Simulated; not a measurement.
**Magnetic state of HfCo from several starts**

Aim: find out whether HfCo carries moments, and which collinear order costs least.

Calculated with an electronic-structure code; PBEsol; plane-wave spin-polarised DFT, collinear, PAW, self-consistent single point; PAW set soft_1.

Most raw output is cut from this account.

In doubt: warnings of the run leave room for a lower electronic state (steps 4, 5), so energies may not be the lowest and differences between runs may mislead.

### Step 1. Set-up

The structure is cubic, space group Pm-3m (No. 221). The conventional cell has a = 3.164 Å, b = 3.164 Å, c = 3.164 Å, α = 90.00°, β = 90.00°, γ = 90.00°. Nearest to Hf lie 8 Co at 2.74 Å. Nearest to Co lie 8 Hf at 2.74 Å. Farther neighbours are not listed.

### Step 2. Order 1, typed as ferro +

A self-consistent run from these starting moments shows which magnetic state they lead to.

All moments start parallel, the simplest order.

Input file input.yaml:

```yaml
crystal:
  lattice:
    - [3.164, 0.0, 0.0]
    - [0.0, 3.164, 0.0]
    - [0.0, 0.0, 3.164]
  atoms:
    - { symbol: Hf, position: [0.5, 0.5, 0.5] }
    - { symbol: Co, position: [0.0, 0.0, 0.0], spin: 2.0 }
magnetization:
  spin_polarized: true
kpoints:
  mp_grid: { grid: [12, 12, 12] }
hamiltonian:
  xc: pbesol
  pseudopotentials: { kind: paw, paw: { folder: soft_1 }, xc_functional: pbe }
scf:
  occupations: { method: fermi_dirac, width: 0.1 }
  lower_state_search: "off"
checkpoint:
  write: ground.run
  compress: false
  write_wavefunctions: false
  write_every: 100000
```

Command:

```
> dft run input.yaml --threads 4 --pin off --max-ram 8192MiB --backend cpu --events-out ev --progress --plain --runs-dir out
```

Wall time 3.8 s (4 threads of Arm Neoverse V2, shared host); peak memory 0.39 GiB; 14 s of CPU time.

Site moment by atom:

```csv
atom,site moment (μB)
Hf1,-0.044
Co2,0.689
```

The run ends ferromagnetic, with moments up to 0.689 μB.

### Step 3. Order 2, typed as antiferro q=(1/2,1/2,1/2) +−

Wavevectors q are in fractions of the reciprocal vectors of the first cell as typed.

Opposed moments come next; the k mesh has the same density, so that energies compare.

The cell is doubled to 4 atoms to hold this order.

input.yaml, the sections that differ from step 2:

```yaml
crystal:
  lattice:
    - [6.328, 0.0, 0.0]
    - [3.164, 3.164, 0.0]
    - [3.164, 0.0, 3.164]
  atoms:
    - { symbol: Hf, position: [0.75, 0.5, 0.5] }
    - { symbol: Hf, position: [0.25, 0.5, 0.5] }
    - { symbol: Co, position: [0.0, 0.0, 0.0], spin: 2.0 }
    - { symbol: Co, position: [0.5, 0.0, 0.0], spin: -2.0 }
kpoints:
  mp_grid: { grid: [6, 12, 12] }
# magnetization, hamiltonian, scf, checkpoint: as in step 2
```

Run time: 10 s. Hardware: 4 threads; peak memory 0.54 GiB; 40 s of CPU time.

Site moment by atom:

```csv
atom,site moment (μB)
Hf1,0.000
Hf2,0.000
Co3,0.402
Co4,-0.402
```

The run ends antiferromagnetic, with moments up to 0.402 μB, 4.77 meV an atom above the first run in free energy.

### Step 4. Start 3: antiferro q=(0,1/2,1/2) +−

This order needs a doubled cell of 4 atoms.

This run holds the same structure in another cell (a 6.328 → 3.164 Å, b 4.475 → 6.328 Å, α 60.0 → 45.0°, β 45.0 → 90.0°, γ 45.0 → 90.0°).

input.yaml, the sections that differ from step 3:

```yaml
crystal:
  lattice:
    - [3.164, 0.0, 0.0]
    - [0.0, 6.328, 0.0]
    - [0.0, 3.164, 3.164]
  atoms:
    - { symbol: Hf, position: [0.5, 0.0, 0.5] }
    - { symbol: Hf, position: [0.5, 0.5, 0.5] }
    - { symbol: Co, position: [0.0, 0.0, 0.0], spin: 2.0 }
    - { symbol: Co, position: [0.0, 0.5, 0.0], spin: -2.0 }
kpoints:
  mp_grid: { grid: [12, 6, 12] }
# magnetization, hamiltonian, scf, checkpoint: as in step 3
```

It took 58 s on 4 threads; peak memory 0.76 GiB.

Site moment by atom:

```csv
atom,site moment (μB)
Hf1,0.0000
Hf2,0.0000
Co3,0.0042
Co4,-0.0042
```

The run ends non-magnetic by the rule used here (no moment over 0.15 μB; the largest is 0.004), 5.25 meV an atom above the first run in free energy.

### Step 5. Run 4 (antiferro q=(0,0,1/2) +−)

This order needs a doubled cell of 4 atoms.

This run holds the same structure in another cell (b 6.328 → 3.164 Å, c 4.475 → 6.328 Å, α 45.0 → 90.0°).

input.yaml, the sections that differ from step 4:

```yaml
crystal:
  lattice:
    - [3.164, 0.0, 0.0]
    - [0.0, 3.164, 0.0]
    - [0.0, 0.0, 6.328]
  atoms:
    - { symbol: Hf, position: [0.5, 0.5, 0.25] }
    - { symbol: Hf, position: [0.5, 0.5, 0.75] }
    - { symbol: Co, position: [0.0, 0.0, 0.0], spin: 2.0 }
    - { symbol: Co, position: [0.0, 0.0, 0.5], spin: -2.0 }
kpoints:
  mp_grid: { grid: [12, 12, 6] }
# magnetization, hamiltonian, scf, checkpoint: as in step 4
```

Wall time 35 s (4 threads); peak memory 0.76 GiB; 2.3 min of CPU time.

The run ends antiferromagnetic, with moments up to 0.219 μB, 5.20 meV an atom above the first run in free energy.

### Step 6. Energies of the orders

Lowest of the starts tried; no proof of the ground state; «order kept» is no where a typed moment turned over or fell under 0.15 μB. Ranking, by row:

```csv
typed order,final state,order kept,energy over the lowest (meV an atom),energy (meV a magnetic atom),largest moment (μB),net moment (μB a cell),atoms
ferro +,ferromagnetic,yes,0,0,0.689,0.584,2
"antiferro q=(1/2,1/2,1/2) +-",antiferromagnetic,yes,4.773,9.545,0.402,0,4
"antiferro q=(0,0,1/2) +-",antiferromagnetic,yes,5.203,10.41,0.219,0,4
"antiferro q=(0,1/2,1/2) +-",non-magnetic,no,5.254,10.51,0.004,0,4
```

### Step 7. Against a Heisenberg model

Couplings from a run on the lowest state (constrained moments), the nearest shells, then any above a tenth of the largest J:

```csv
pair,distance (Å),mean J (meV),range within the shell (meV)
Co–Co,3.16,1.34,0
Co–Co,4.47,0.704,0
Co–Co,5.48,0.123,0
Co–Co,6.33,-0.620,0
Co–Co,7.07,0.0893,0
Co–Co,7.75,-0.0118,0
Co–Co,8.95,0.0453,0
Co–Co,9.49,-0.201,0.94
```

With E = −Σ J e·e over ordered pairs, summed pair by pair out to 11.41 Å, the orders cost (meV a magnetic atom):

```csv
typed order,self-consistent,from the couplings
ferro +,0.0,0.0
"antiferro q=(1/2,1/2,1/2) +-",9.5,10.4
"antiferro q=(0,0,1/2) +-",10.4,16.8
```

### Step 8. Summary of results

```
lowest state found                : ferromagnetic (typed ferro +)
largest site moment in that state : 0.689 μB
net moment a cell in that state   : 0.58 μB
next state                        : antiferromagnetic, 9.55 meV a magnetic atom higher
```

In words: Of the runs that finished, the ferromagnetic state from the start «ferro +» lies lowest, with moments up to 0.689 μB, 9.5 meV a magnetic atom below the next, an antiferromagnetic state. 1 of 4 starts lost or turned typed moments, so their energies belong to the state reached, not the one typed. A coupling run on the lowest state with moments reads a negative rotation (-3.3 meV a cell at q = (0.17, 0.17, 0.17) of its cell, a point of a coarse mesh), so another order, collinear or not, may lie lower; for orders in the ranking the self-consistent energies outweigh this reading. The couplings rank the orders as the self-consistent runs do; the largest miss is 6.41 meV, on an order at 10.4 meV. These are free energies at a smearing of 0.1 eV; extrapolated to zero width the step to the next state is 11.8 meV a magnetic atom.

What this leaves open: Only free energies at a smearing of 0.1 eV are compared; with states at the Fermi level the differences shift at zero width. Only 4 distinct collinear end states were compared; further patterns, canted and longer-period orders are not in the ranking. The cell is a database entry; whether it is the phase that this substance takes at low temperature was not checked, so the results belong to this structure alone. The program's own search for lower states was off in the run that this rests on.

[Logs and program files are shortened in this print: banners, set-up blocks, solver, clock and traceback lines can be left out without a mark of their own.]

[Logs are printed without paths, hosts, clocks, repeated set-up lines and the standing remarks that a program may print on its own settings, such as how far it seeks lower states.]

[Hosts, paths, dates, database ids (printed as entryN), source tags and the programs' standing remarks are cut or masked in the printed files.]

[Where a cell is said to come from a database of computed structures, the database is the Materials Project.]
